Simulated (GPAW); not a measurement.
Entries from a set of simulations; values are calculated unless marked as measured.

### How CsI absorbs and reflects light

The structure is cubic, space group Pm-3m (No. 221). Conventional cell: a = 4.567 Å, b = 4.567 Å, c = 4.567 Å, α = 90.00°, β = 90.00°, γ = 90.00°. Nearest to Cs lie 8 I at 3.95 Å. Nearest to I lie 8 Cs at 3.95 Å. Farther neighbours and most contacts between anions are not listed.

- method: DFT, PBE, plane-wave PAW (GPAW data sets), scalar-relativistic, RPA, optical limit (and 2 further levels or steps)
- program: GPAW 26.7.0
- settings of one run: response mesh 8×8×8, line width 0.1 eV, local field cutoff 60 eV, cutoff 500 eV, RPA kernel
- cost: 3 runs, 2.3 min in all on 1 thread of Arm Neoverse V1, shared host (the runs of this entry)
- notes: Excitons and phonon-assisted transitions are missing; PBE gaps are as a rule too small, which pulls the onset down and ε∞ up. Distinct maxima of Im ε, read by a parabola through the highest points, lie at 5.68 eV (4.3), 6.00 eV (5.2), 7.62 eV (4.6) and 8.05 eV (3.8). Spin-orbit coupling is left out although heavy atoms are present.
- electronic dielectric constant ε∞, mean over x, y and z (by symmetry where fewer were run) (RPA): 3.05
- main peak of Im epsilon, first axis: 6.00 eV

At this level (PBE, RPA) CsI has ε∞ = 3.05 and n = 1.75 at 1550 nm, and Im ε peaks at 6.0 eV. On the mesh the gap is 3.89 eV and the least direct gap 3.98 eV, so on this mesh the band edges lie at different points.

[Hosts, paths, dates, database ids (printed as entryN), source tags and the programs' standing remarks are cut or masked in the printed files.]
